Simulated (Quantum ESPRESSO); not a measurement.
Entries from a set of simulations; values are calculated unless marked as measured.

### BN (F-43m): zone-centre phonons

It takes space group F-43m (No. 216, cubic). Conventional cell: a = 3.581 Å, b = 3.581 Å, c = 3.581 Å, α = 90.00°, β = 90.00°, γ = 90.00°. Nearest to B lie 4 N at 1.55 Å. Nearest to N lie 4 B at 1.55 Å. Farther neighbours and most contacts between anions are not listed.

| Quantity | Value |
| --- | --- |
| method | DFT LDA, scalar-relativistic, plane waves, PseudoDojo norm-conserving pseudopotentials |
| program | Quantum ESPRESSO 7.5 |
| settings of one run | cutoff 84 Ry, 10×10×10 k-mesh, fixed occupations, response threshold 1.00e-18, field response on, q point (0, 0, 0) |
| notes | Left out of this account: PBE with PseudoDojo NC, since it is gradient-corrected and no frozen-mode check or second program bears its response out; PBEsol with PseudoDojo NC, since it is gradient-corrected and no frozen-mode check or second program bears its response out. What is said of the levels holds for those shown. These are harmonic frequencies at zero temperature: anharmonic shifts and linewidths and thermal expansion are left out. The structure comes from a database and need not be the phase that is stable at ambient conditions. |
| volume per atom | 5.74 Å³ |
| gap on the k-mesh | 4.46 eV |
| highest optical zone-centre mode (no LO-TO term) | 1069 cm⁻¹ |
| highest mode moved by the LO-TO term | 1301 cm⁻¹ |
| mean high-frequency dielectric constant | 4.51 |
| largest Born charge in size (third of the trace) | 1.88 e |
| mean static dielectric constant | 6.68 |
| imaginary optical modes at the zone centre (no q mesh in this session) | none |

At the LDA level the optical modes of BN (F-43m) at the zone centre (no LO-TO term) lie at 1069 cm⁻¹. Along the directions run, the highest mode that the macroscopic field moves lies at 1301 cm⁻¹.

Measured cost of this study's runs, whether or not they are used above (LDA, BN, 2 atoms, cutoff 84 Ry), on shared hosts:

| program | run | k-mesh | hardware | runs | wall time |
| --- | --- | --- | --- | --- | --- |
| Quantum ESPRESSO's pw.x | SCF | 8×8×8 | 4 MPI ranks of Intel Xeon at 2.50GHz (Skylake/Cascade Lake) | 1 | 8.4 s |
| Quantum ESPRESSO's pw.x | SCF | 10×10×10 | 4 MPI ranks of Intel Xeon at 2.50GHz (Skylake/Cascade Lake) | 1 | 22 s |
| Quantum ESPRESSO's ph.x | phonons by linear response | 10×10×10 | 4 MPI ranks of Intel Xeon at 2.50GHz (Skylake/Cascade Lake) | 1 | 79 s |
| Quantum ESPRESSO's dynmat.x | zone-centre modes, IR and Raman | 10×10×10 | 1 thread of Intel Xeon at 2.50GHz (Skylake/Cascade Lake) | 2 | 1.1 s each |

Each time is that of one step. Some steps read the files of earlier runs, which need not all be listed here.

[Hosts, paths, dates, database ids (printed as entryN), source tags and the programs' standing remarks are cut or masked in the printed files.]
